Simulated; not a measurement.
## Si2Mo (I4/mmm): pressure against volume, fitted and tested on a withheld row

The database entry behind the starting cell is an old determination (1927), so it need not match the best structure at ambient conditions.

System: Si2Mo (I4/mmm), 2 Si and 1 Mo in the cell. From the study “Phonons of Si2Mo (I4/mmm) against volume”.

Method: DFT LDA, scalar-relativistic, plane waves, PAW; PAW set soft_1. Settings shared by all rows: cutoff 420 eV. The PAW files were made for PBE; the program adapts parts of them to the functional of the run, but their partial waves stay those of PBE, an approximation that was not tested in this session. Only the zone centre was solved, so an instability at another wavevector cannot show here.

Each row is one cell with its response, relaxed at fixed volume as far as symmetry leaves anything free; energies are extrapolated to zero smearing, and E0 is that at rest; shape and atoms are relaxed in each cell where symmetry leaves them free; all runs use 20×20×20 k points and Methfessel-Paxton smearing of 0.2 eV.

Results; the value marked ? is withheld:

| volume (Å³/atom) | pressure (GPa) |
| --- | --- |
| 11.756 | 29.84 |
| 12.017 | 22.52 |
| 12.279 | ? |
| 12.54 | 10.05 |
| 12.801 | 4.76 |
| 12.932 | 2.32 |
| 13.062 | 0.00 |
| 13.324 | -4.27 |
| 13.585 | -8.09 |
| 13.846 | -11.52 |

Q: What pressure should the row at volume = 12.279 Å³/atom hold? Fit a suitable law to the other rows.

**Law.** The bulk modulus is B = −dP/d ln V, and it changes with volume, so the pressure is fitted as a parabola in u = ln(V/12.932). In symbols, P = c0 + c1 u + c2 u², with pressure in GPa.

**Fit.** Least squares on 9 rows gives c0 = 2.2959, c1 = -237.613 and c2 = 530.632.

| volume (Å³/atom) | u | computed | fit | computed − fit |
| --- | --- | --- | --- | --- |
| 11.756 | -0.095341 | 29.84 | 29.774 | 0.066 |
| 12.017 | -0.073383 | 22.52 | 22.590 | -0.070 |
| 12.54 | -0.030781 | 10.05 | 10.113 | -0.063 |
| 12.801 | -0.010182 | 4.76 | 4.770 | -0.010 |
| 12.932 | 0 | 2.32 | 2.296 | 0.024 |
| 13.062 | 0.010002 | 0.00 | -0.028 | 0.028 |
| 13.324 | 0.029862 | -4.27 | -4.327 | 0.057 |
| 13.585 | 0.049261 | -8.09 | -8.122 | 0.032 |
| 13.846 | 0.068292 | -11.52 | -11.456 | -0.064 |

At V = 12.932, where u = 0, the slope gives B = −dP/d ln V = 238 GPa. The fit crosses zero pressure at u = 0.00988, V = 13.06 Å³/atom.

**Prediction.** At volume = 12.279 Å³/atom, u = -0.051814, so the law predicts 16.032 GPa. The computed value is 15.95 GPa, 0.082 below the prediction (0.5 % of it). The row lies between fitted rows, so this is an interpolation. The miss is 1.6 times the rms residual of the fit, 0.050.

Measured cost of this study's runs, whether or not they are used above (LDA, Si2Mo, 3 atoms, cutoff 420 eV), all on 4 threads of AMD EPYC 7B13 (Zen 3), shared host:

| run | k-mesh | runs | wall time |
| --- | --- | --- | --- |
| cell relaxation | 18×18×18 | 1 | 21 s |
| cell relaxation | 20×20×20 | 10 | 15 to 22 s each |
| DFPT phonons | 20×20×20 | 10 | 63 to 66 s each |

[Hosts, paths, dates, database ids (printed as entryN), source tags and the programs' standing remarks are cut or masked in the printed files.]
